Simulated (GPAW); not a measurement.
An input for GPAW 26.7.0 (LiNbO3 (R3c)):

```python
import json
import numpy as np
from gpaw.mpi import world
from gpaw.response.g0w0 import G0W0

gw = G0W0('full.gpw',
    filename='gw',
    kpts=[0, 9],
    bands=(30, 34),
    ecut=30,
    nbands=40,
    integrate_gamma='WS',
    ppa=True,
    xc='rALDA',
    fxc_mode='GWG')
gw.calculate()
res = {mode: {k: v for k, v in r.items() if k != 'sigma_eskwn'}
       for mode, r in gw.all_results.items()}

if world.rank == 0:
    with open('result.json', 'w') as f:
        json.dump(res, f, default=lambda x: x.tolist())
```

```sh
mpirun -n 8 gpaw python run.py
```

The stored states that it reads are on a 4×4×4 mesh. It takes space group R3c (No. 161, trigonal). Conventional cell: a = 5.152 Å, b = 5.152 Å, c = 13.869 Å, α = 90.00°, β = 90.00°, γ = 120.00°. Li has 6 O at 2.07 to 2.24 Å nearest. Nearest to Nb lie 6 O at 1.88 to 2.13 Å. O has 2 Nb at 1.88 to 2.13 Å and 2 Li at 2.07 to 2.24 Å nearest. Farther neighbours and most contacts between anions are not listed.

Question: How long will it take on 8 MPI ranks of AMD EPYC 9R45, shared host, and how much memory?

It took 30 s; on shared hardware allow 15 s to 60 s. Peak host memory was 4.7 GiB.

The screening grows as filled bands × empty bands × pairs of k points, times the square of the screening basis for the matrix.

[Paths, hosts, dates, memory and timing lines, banners, echoed tables and standing remarks are left out of the program output.]

[Logs are printed without paths, hosts, clocks, repeated set-up lines and the standing remarks that a program may print on its own settings, such as how far it seeks lower states.]

[Runs of the session that timed out or met a known fault of the program may be left out.]

[Hosts, paths, dates, database ids (printed as entryN), source tags and the programs' standing remarks are cut or masked in the printed files.]
